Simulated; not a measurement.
# Charge state +1 of F_i (4-fold void) in YF3 (Pnma)

One charge state (+1) of a self-interstitial in YF3 (Pnma), run in a cell of 64 host atoms with 1 F put in.

Program: an electronic-structure code. Level of theory: plane-wave PAW DFT, PBEsol; relaxation and single points of a defect supercell at fixed charge in a uniform background. Results are calculated unless marked as measured.

Most raw output is cut from this account.

### Step 1. Starting point

The cell holds 65 atoms: 16 Y and 49 F. Cell: a = 9.320 Å, b = 9.320 Å, c = 8.738 Å, α = 90.0°, β = 90.0°, γ = 85.6°. It derives from YF3 (space group Pnma). Nearest the centre at fractional (0.287, 0.217, 0.002): F65 at 0.00 Å, F9 at 1.80 Å, F43 at 1.81 Å, F53 at 1.81 Å, F19 at 1.82 Å, F63 at 2.27 Å, Y7 at 2.59 Å, Y37 at 2.59 Å. The cell carries charge +1.

Coordinates:

```xyz
65
Lattice="6.3310 6.8394 0.0000 -6.3310 6.8394 0.0000 0.0000 0.0000 8.7381" Properties=species:S:1:pos:R:3 pbc="T T T"
Y    -2.3368    5.1295    4.1010
Y     3.9943    5.1295    4.1010
Y    -0.8287    1.7098    1.9165
Y    -0.8287    8.5492    1.9165
Y     0.8287    5.1295    2.4525
Y     0.8287   11.9689    2.4525
Y    -3.9943    8.5492    0.2680
Y     2.3368    8.5492    0.2680
F     1.0450    2.9878    1.6515
F     1.0450    9.8272    1.6515
F     2.1205    3.8515    3.8360
F     2.1205   10.6909    3.8360
F    -2.1205    7.2712    0.5330
F     4.2105    7.2712    0.5330
F    -1.0450    6.4075    2.7175
F     5.2860    6.4075    2.7175
F    -3.0192    8.5492    2.5753
F     3.3118    8.5492    2.5753
F    -0.1463    5.1295    0.3908
F    -0.1463   11.9689    0.3908
F     0.1463    1.7098    3.9782
F     0.1463    8.5492    3.9782
F    -3.3118    5.1295    1.7937
F     3.0192    5.1295    1.7937
F    -5.2860    7.2712    1.6515
F     1.0450    7.2712    1.6515
F    -4.2105    6.4075    3.8360
F     2.1205    6.4075    3.8360
F    -2.1205    2.9878    0.5330
F    -2.1205    9.8272    0.5330
F    -1.0450    3.8515    2.7175
F    -1.0450   10.6909    2.7175
Y    -2.3368    5.1295    8.4700
Y     3.9943    5.1295    8.4700
Y    -0.8287    1.7098    6.2855
Y    -0.8287    8.5492    6.2855
Y     0.8287    5.1295    6.8216
Y     0.8287   11.9689    6.8216
Y    -3.9943    8.5492    4.6370
Y     2.3368    8.5492    4.6370
F     1.0450    2.9878    6.0206
F     1.0450    9.8272    6.0206
F     2.1205    3.8515    8.2051
F     2.1205   10.6909    8.2051
F    -2.1205    7.2712    4.9020
F     4.2105    7.2712    4.9020
F    -1.0450    6.4075    7.0865
F     5.2860    6.4075    7.0865
F    -3.0192    8.5492    6.9444
F     3.3118    8.5492    6.9444
F    -0.1463    5.1295    4.7598
F    -0.1463   11.9689    4.7598
F     0.1463    1.7098    8.3472
F     0.1463    8.5492    8.3472
F    -3.3118    5.1295    6.1627
F     3.0192    5.1295    6.1627
F    -5.2860    7.2712    6.0206
F     1.0450    7.2712    6.0206
F    -4.2105    6.4075    8.2051
F     2.1205    6.4075    8.2051
F    -2.1205    2.9878    4.9020
F    -2.1205    9.8272    4.9020
F    -1.0450    3.8515    7.0865
F    -1.0450   10.6909    7.0865
F     0.4424    3.4526    0.0151
```

Known beforehand: the electronic dielectric constant, (2.82, 2.74, 2.68), and the static one, (10.04, 9.91, 15.72), from a response run on this crystal (DFPT, PBEsol) at that run's own cell.

The cell's shortest repeat is 8.7 Å.

The total moment is held at 2 μB.

### Step 2. Geometry, PBEsol

Each atom starts 0.05 Å or so off its site in a random direction. Forces are taken at one point at (¼, ¼, ¼). The cell holds 1 electron fewer than the neutral one, with a uniform background that keeps it neutral on the whole. The moment is locked at 2 μB to get this spin state; other moments, where tried, are runs of their own.

qp1_M2.relax/input.yaml reads:

```yaml
crystal:
  lattice:
    - [6.33103595, 6.83936158, 0.0]
    - [-6.33103595, 6.83936158, 0.0]
    - [0.0, 0.0, 4.36903083]
  atoms:
    - { symbol: "Y", position: [0.19045052, 0.55954948, 0.93865484] }
    - { symbol: "Y", position: [0.69045052, 0.05954948, 0.93865484] }
    - { symbol: "Y", position: [0.05954948, 0.19045052, 0.43865484] }
    - { symbol: "Y", position: [0.55954948, 0.69045052, 0.43865484] }
    - { symbol: "Y", position: [0.44045052, 0.30954948, 0.56134516] }
    - { symbol: "Y", position: [0.94045052, 0.80954948, 0.56134516] }
    - { symbol: "Y", position: [0.30954948, 0.94045052, 0.06134516] }
    - { symbol: "Y", position: [0.80954948, 0.44045052, 0.06134516] }
    - { symbol: F, position: [0.30095837, 0.13589913, 0.3780092] }
    - { symbol: F, position: [0.80095837, 0.63589913, 0.3780092] }
    - { symbol: F, position: [0.44904163, 0.11410087, 0.8780092] }
    - { symbol: F, position: [0.94904163, 0.61410087, 0.8780092] }
    - { symbol: F, position: [0.36410087, 0.69904163, 0.1219908] }
    - { symbol: F, position: [0.86410087, 0.19904163, 0.1219908] }
    - { symbol: F, position: [0.38589913, 0.55095837, 0.6219908] }
    - { symbol: F, position: [0.88589913, 0.05095837, 0.6219908] }
    - { symbol: F, position: [0.38655222, 0.86344778, 0.58945129] }
    - { symbol: F, position: [0.88655222, 0.36344778, 0.58945129] }
    - { symbol: F, position: [0.36344778, 0.38655222, 0.08945129] }
    - { symbol: F, position: [0.86344778, 0.88655222, 0.08945129] }
    - { symbol: F, position: [0.13655222, 0.11344778, 0.91054871] }
    - { symbol: F, position: [0.63655222, 0.61344778, 0.91054871] }
    - { symbol: F, position: [0.11344778, 0.63655222, 0.41054871] }
    - { symbol: F, position: [0.61344778, 0.13655222, 0.41054871] }
    - { symbol: F, position: [0.11410087, 0.94904163, 0.3780092] }
    - { symbol: F, position: [0.61410087, 0.44904163, 0.3780092] }
    - { symbol: F, position: [0.13589913, 0.80095837, 0.8780092] }
    - { symbol: F, position: [0.63589913, 0.30095837, 0.8780092] }
    - { symbol: F, position: [0.05095837, 0.38589913, 0.1219908] }
    - { symbol: F, position: [0.55095837, 0.88589913, 0.1219908] }
    - { symbol: F, position: [0.19904163, 0.36410087, 0.6219908] }
    - { symbol: F, position: [0.69904163, 0.86410087, 0.6219908] }
  supercell: [1, 1, 2]
  defects:
    - { interstitial: { symbol: F, position: [0.287349, 0.217469, 0.00173] } }
total_charge: 1
basis:
  ecutwfc: 420
  xc_grid: 2
hamiltonian:
  xc: pbesol
kpoints:
  mp_grid: { grid: [1, 1, 1], shift: [0.25, 0.25, 0.25] }
magnetization:
  spin_polarized: true
  initial_magnetization: 2
  spin_locking: { lock_magnetization: hard }
scf:
  occupations: { method: fixed }
  max_iter: 60
output:
  forces: true
  charged_corrections: { epsilon: [2.82, 2.74, 2.68], static_epsilon: [10.04, 9.91, 15.72] }
relax:
  f_tol: 0.02
  max_steps: 80
  random_displacement: { amplitude: 0.05, seed: 9638 }
checkpoint:
  write: "../qp1_M2.relax.run"
  compress: false
  write_wavefunctions: true
  write_every: 100000
```

Command:

```bash
$ dft run input.yaml --threads 4 --pin off --max-ram 7536MiB --backend cpu --events-out ev --progress --plain --runs-dir out
```

The job ended after 2.1 min (4 threads of AMD EPYC 7R13 (Zen 3), shared host; peak memory 2.9 GiB).

Relaxation path:

```tsv
step	energy less that of the first step (eV)	largest force component (eV/Å)
1	0.0000	4.5025
2	-2.2210	1.3842
3	-2.7058	0.4349
4	-2.7137	0.3672
5	-2.7685	0.0563
6	-2.7717	0.0130
```

The atoms that moved most (Å, from the sites as typed, ahead of the random displacement, the mean shift of all atoms taken out):

```tsv
atom	dx	dy	dz	length
F65	-0.435	-0.032	-0.005	0.436
F19	-0.019	0.229	0.078	0.242
F53	0.033	-0.223	-0.077	0.239
F43	0.146	-0.014	-0.053	0.156
F29	-0.135	0.014	0.053	0.146
Y5	0.015	0.071	0.111	0.132
Y35	-0.002	-0.068	-0.109	0.128
F9	0.090	0.031	0.035	0.102
```

The largest force component ends at 0.0130 eV/Å, within the tolerance of 0.02 eV/Å. The energy fell by 2.77 eV, counted from the randomly displaced start.

Neighbours of F65 at the end:

```tsv
atom	distance (Å)
F19	1.999
F53	2.000
F9	2.060
F63	2.066
F29	2.373
F43	2.373
Y3	2.758
Y37	2.771
```

### Step 3. Levels and charges at this geometry

The relaxed structure is kept and the sampling changed to a 2×2×2 shifted mesh. This run also reports how far each state near the gap is spread, and the spin density at the nuclei.

The sampling is now a 2×2×2 shifted mesh.

qp1_M2.point/input.yaml reads:

```yaml
crystal:
  checkpoint: "../qp1_M2.relax.run"
  host: checkpoint
total_charge: 1
basis:
  ecutwfc: 420
  xc_grid: 2
hamiltonian:
  xc: pbesol
kpoints:
  mp_grid: { grid: [2, 2, 2], shift: [0.5, 0.5, 0.5] }
magnetization:
  spin_polarized: true
  initial_magnetization: 2
  spin_locking: { lock_magnetization: hard }
scf:
  occupations: { method: fermi_dirac, width: 0.01 }
  max_iter: 60
output:
  forces: true
  eigenvalues: true
  charged_corrections:
    epsilon: [2.82, 2.74, 2.68]
    static_epsilon: [10.04, 9.91, 15.72]
    defect_position: [0.287349, 0.217469, 0.00173]
  eigenstates: { localisation: true }
  populations: true
  efg: {}
checkpoint:
  read: "../qp1_M2.relax.run"
  write: "../qp1_M2.point.run"
  compress: false
  write_wavefunctions: false
  write_every: 100000
```

The job ended after 87 s (4 threads; peak memory 4.8 GiB; 5.5 min of CPU time).

Under PBEsol at a 2×2×2 shifted mesh the largest force component on this structure is 0.01 eV/Å.

States next to the filling edge at the first k-point, on the run's own zero (eigenstates.tsv). The participation number counts the atoms that a state is spread over, of 65; bands count from 0.

```tsv
spin	band	energy (eV)	occupation	participation	largest share on	share
down	252	5.561	1.00	25.1	F24	0.09
down	253	5.583	1.00	29.4	F23	0.06
down	254	5.608	1.00	22.4	F10	0.09
down	255	5.632	1.00	28.3	F22	0.07
down	256	5.636	1.00	23.6	F10	0.07
down	257	5.664	1.00	19.2	F56	0.10
down	258	6.211	0.00	3.6	F65	0.40
down	259	6.646	0.00	3.3	F65	0.40
down	260	13.557	0.00	7.7	Y37	0.26
down	261	13.673	0.00	14.4	Y3	0.18
down	262	13.753	0.00	19.4	Y7	0.12
up	254	5.549	1.00	25.9	F24	0.09
up	255	5.580	1.00	31.5	F23	0.06
up	256	5.606	1.00	21.3	F10	0.08
up	257	5.625	1.00	24.2	F55	0.08
up	258	5.637	1.00	30.9	F22	0.06
up	259	5.649	1.00	30.0	F20	0.06
up	260	13.548	0.00	7.7	Y37	0.26
up	261	13.661	0.00	13.1	Y3	0.19
up	262	13.748	0.00	19.1	Y7	0.12
up	263	13.770	0.00	21.9	Y8	0.13
up	264	13.813	0.00	25.3	Y6	0.09
```

Under PBEsol at the first k-point of a 2×2×2 shifted mesh, the highest filled state is spin down, spread over 19 of 65 atoms, and the lowest empty one, 0.55 eV above it, is spin down, spread over 4 of 65 atoms.

Löwdin populations of the atoms near the centre, and their excess over far atoms of the same element, which can also hold differences between inequivalent host sites (the log counts sites from 0):

```tsv
atom	distance from the centre (Å)	electrons	excess
F65	0.44	7.036	-0.382
F9	1.85	7.312	-0.106
F43	1.96	7.421	0.003
F53	2.04	7.320	-0.098
F19	2.05	7.319	-0.099
F63	2.34	7.315	-0.103
Y37	2.65	9.611	-0.004
Y7	2.66	9.621	0.006
```

The largest moments in the atoms' spheres: F65 0.82, F19 0.27, F53 0.27, F9 0.25, F63 0.24, F11 0.02 μB.

Contact couplings A = (2/3) μ0 ge μB gN μN ρs / (2S h), for each element's most abundant magnetic isotope:

```tsv
atom	isotope	distance from the centre (Å)	contact spin density (e/Å³)	A (MHz)
F53	19F	2.04	0.236	73.4
F19	19F	2.05	0.235	73.3
F9	19F	1.85	0.160	49.9
F63	19F	2.34	0.158	49.2
F65	19F	0.44	0.116	36.1
F43	19F	1.96	-0.0222	-6.9
F29	19F	2.79	-0.0220	-6.9
F11	19F	4.19	0.0140	4.4
F61	19F	4.65	0.0134	4.2
F48	19F	4.51	0.0105	3.3
```

### Step 4. A faulty input

The same state is set up once more, with less care.

qp1_M2.try0/input.yaml reads:

```yaml
crystal:
  lattice:
    - [6.33103595, 6.83936158, 0.0]
    - [-6.33103595, 6.83936158, 0.0]
    - [0.0, 0.0, 8.73806167]
  atoms:
    - { symbol: "Y", position: [0.19073376, 0.56137533, 0.46663953] }
    - { symbol: "Y", position: [0.69070651, 0.0566125, 0.4662066] }
    - { symbol: "Y", position: [0.05380781, 0.19511807, 0.22428867] }
    - { symbol: "Y", position: [0.56295052, 0.68908228, 0.22058294] }
    - { symbol: "Y", position: [0.44679167, 0.31358353, 0.29222246] }
    - { symbol: "Y", position: [0.94233233, 0.80946908, 0.27837108] }
    - { symbol: "Y", position: [0.31513729, 0.93204136, 0.0306212] }
    - { symbol: "Y", position: [0.80671016, 0.44227526, 0.0241988] }
    - { symbol: F, position: [0.31038346, 0.13109197, 0.19191158] }
    - { symbol: F, position: [0.80290536, 0.63460732, 0.18699221] }
    - { symbol: F, position: [0.44632973, 0.1138929, 0.43963685] }
    - { symbol: F, position: [0.95065096, 0.61443983, 0.43819613] }
    - { symbol: F, position: [0.36507935, 0.69641808, 0.0595562] }
    - { symbol: F, position: [0.86584335, 0.2014897, 0.06004336] }
    - { symbol: F, position: [0.38834628, 0.55274436, 0.31323002] }
    - { symbol: F, position: [0.88580875, 0.05035492, 0.30738717] }
    - { symbol: F, position: [0.38659724, 0.86370243, 0.2922066] }
    - { symbol: F, position: [0.88562703, 0.36168364, 0.29975494] }
    - { symbol: F, position: [0.37865893, 0.40480198, 0.0525817] }
    - { symbol: F, position: [0.86732484, 0.88634909, 0.04299209] }
    - { symbol: F, position: [0.13665582, 0.11439331, 0.45437183] }
    - { symbol: F, position: [0.63704314, 0.61223368, 0.45589104] }
    - { symbol: F, position: [0.11654967, 0.63913606, 0.20423976] }
    - { symbol: F, position: [0.6139435, 0.13705962, 0.20888784] }
    - { symbol: F, position: [0.11758592, 0.95423747, 0.18885219] }
    - { symbol: F, position: [0.61716599, 0.44742731, 0.19083427] }
    - { symbol: F, position: [0.13720648, 0.80141024, 0.43693052] }
    - { symbol: F, position: [0.63636962, 0.30119282, 0.44410303] }
    - { symbol: F, position: [0.04132357, 0.39759436, 0.06594799] }
    - { symbol: F, position: [0.55444105, 0.88121526, 0.06261698] }
    - { symbol: F, position: [0.20319604, 0.36293994, 0.30688454] }
    - { symbol: F, position: [0.70099255, 0.86232154, 0.30959901] }
    - { symbol: "Y", position: [0.18591997, 0.56699872, 0.9670958] }
    - { symbol: "Y", position: [0.69432349, 0.05678439, 0.97344533] }
    - { symbol: "Y", position: [0.05443337, 0.18564619, 0.70580256] }
    - { symbol: "Y", position: [0.558773, 0.68959199, 0.71933617] }
    - { symbol: "Y", position: [0.44726557, 0.30395111, 0.77343793] }
    - { symbol: "Y", position: [0.93817289, 0.80999387, 0.77716175] }
    - { symbol: "Y", position: [0.3103413, 0.93772078, 0.53107832] }
    - { symbol: "Y", position: [0.81056047, 0.44243463, 0.5315617] }
    - { symbol: F, position: [0.29794262, 0.136038, 0.69081763] }
    - { symbol: F, position: [0.80012693, 0.63673565, 0.68819384] }
    - { symbol: F, position: [0.45953401, 0.10153926, 0.93188342] }
    - { symbol: F, position: [0.94663551, 0.61788856, 0.93518156] }
    - { symbol: F, position: [0.36399267, 0.69762448, 0.56074258] }
    - { symbol: F, position: [0.8648453, 0.19786604, 0.55390841] }
    - { symbol: F, position: [0.38332391, 0.54484842, 0.80877685] }
    - { symbol: F, position: [0.88413388, 0.05159441, 0.8071353] }
    - { symbol: F, position: [0.38452103, 0.85982904, 0.79355679] }
    - { symbol: F, position: [0.88715733, 0.36214135, 0.78891589] }
    - { symbol: F, position: [0.36446079, 0.38462714, 0.54332542] }
    - { symbol: F, position: [0.86422904, 0.88678341, 0.54180578] }
    - { symbol: F, position: [0.12283495, 0.09455243, 0.94532542] }
    - { symbol: F, position: [0.63363501, 0.61273723, 0.95481078] }
    - { symbol: F, position: [0.11437172, 0.63527652, 0.70551141] }
    - { symbol: F, position: [0.61556488, 0.13716363, 0.69823336] }
    - { symbol: F, position: [0.11283739, 0.9464518, 0.68453633] }
    - { symbol: F, position: [0.61521753, 0.44874881, 0.69033735] }
    - { symbol: F, position: [0.13598181, 0.80262605, 0.93816968] }
    - { symbol: F, position: [0.63522881, 0.29759213, 0.93763712] }
    - { symbol: F, position: [0.05488466, 0.38531517, 0.55849593] }
    - { symbol: F, position: [0.55053126, 0.88467613, 0.55956473] }
    - { symbol: F, position: [0.19124215, 0.36724856, 0.80693821] }
    - { symbol: F, position: [0.6982968, 0.86444196, 0.81074093] }
    - { symbol: F, position: [0.25069786, 0.24947993, 8.45e-05] }
  host:
    repeats: [1, 1, 2]
    atoms:
      - { symbol: "Y", position: [0.19045052, 0.55954948, 0.93865484] }
      - { symbol: "Y", position: [0.69045052, 0.05954948, 0.93865484] }
      # ... 30 more atoms of the perfect host
total_charge: 1
basis:
  ecutwfc: 420
  xc_grid: 2
hamiltonian:
  xc: pbesol
kpoints:
  mp_grid: { grid: [1, 1, 1], shift: [0.25, 0.25, 0.25] }
magnetization:
  spin_polarized: true
  initial_magnetization: 2
  spin_locking: { lock_magnetization: hard }
scf:
  max_iter: 50
output:
  forces: true
  eigenvalues: true
  charged_corrections:
    epsilon: [2.82, 2.74, 2.68]
    static_epsilon: [10.04, 9.91, 15.72]
    defect_position: [0.287349, 0.217469, 0.00173]
```

Wall time 0.03 s (4 threads); peak memory 0.03 GiB.

The input was rejected at the start.

The program's message: “Error: YAML parse error: `scf.occupations.method` is required: fixed only where the cell keeps a band gap throughout the run, explicit beside scf.occupations.values (under evaluate: without them), els …”

The fault put into the input: no occupation method.

What was changed: scf.occupations = null (was {"method": "fixed"}).

From the caveats of place-levels on the PBEsol run of this state at a 2×2×2 shifted mesh, each cut to its opening words:

- charge +1 (2 μB): it parts from the run at its places by a charge that spreads by about 1.6 Å along one vector (1.5 Å or more is wide), by its potential at epsilon [2.82, 2.74, [...]
- charge +1 (2 μB): flagged: stability check not made

### Step 5. Results

* charge: +1
* total moment: 2.00 μB, locked in the input
* energy gained in the first finished relaxation of this state as set up: 2.77 eV, from the start as set up
* largest displacement from the places given at the start: 0.44 Å
* neighbours of F65: F 2.00, F 2.00, F 2.06, F 2.07, F 2.37, F 2.37 Å
* highest filled state at the first k-point: spin down, spread over 19 of 65 atoms
* lowest empty state at the first k-point: 0.55 eV above it, spin down, spread over 4 of 65 atoms
* largest moment in an atom's sphere: 0.82 μB on F65

In words: At charge +1 the cell relaxes by 2.77 eV from its start (a figure that depends in part on that start) in its first finished relaxation; after the last one (PBEsol) atoms stand up to 0.44 Å from the places given at the start; at the first k-point the highest filled state is spread over 19 of 65 atoms and the lowest empty one lies 0.55 eV above it. place-levels (PBEsol) holds charge +1 at 2 μB (lowest) and 0 μB (0.04 eV over the lowest), and puts (+1/0) at -0.02 eV above the valence top, with a gap of 7.89 eV. The energy fell by 2.772 eV from the randomly displaced start; against the sites as typed, F65 ends farthest off, by 0.44 Å, once the mean shift is taken out. Against a neutral run at the same places, place-levels reads the difference in charge as wide (1.57 Å where it is widest against the cell, wide from 1.51 Å); the carrier so read can be that of either run. Keep in mind: the images are only 8.7 Å apart; PBEsol makes the gap too small and tends to spread out bound carriers.

[Logs are printed without paths, hosts, clocks, repeated set-up lines and the standing remarks that a program may print on its own settings, such as how far it seeks lower states.]

[Hosts, paths, dates, database ids (printed as entryN), source tags and the programs' standing remarks are cut or masked in the printed files.]

[A defect's name tells the site on which it was built; relaxed atoms can leave that site.]

[For some hosts the program warned that the k-mesh of the response run may be too coarse for force constants and the static dielectric constant; such warnings are not shown here.]
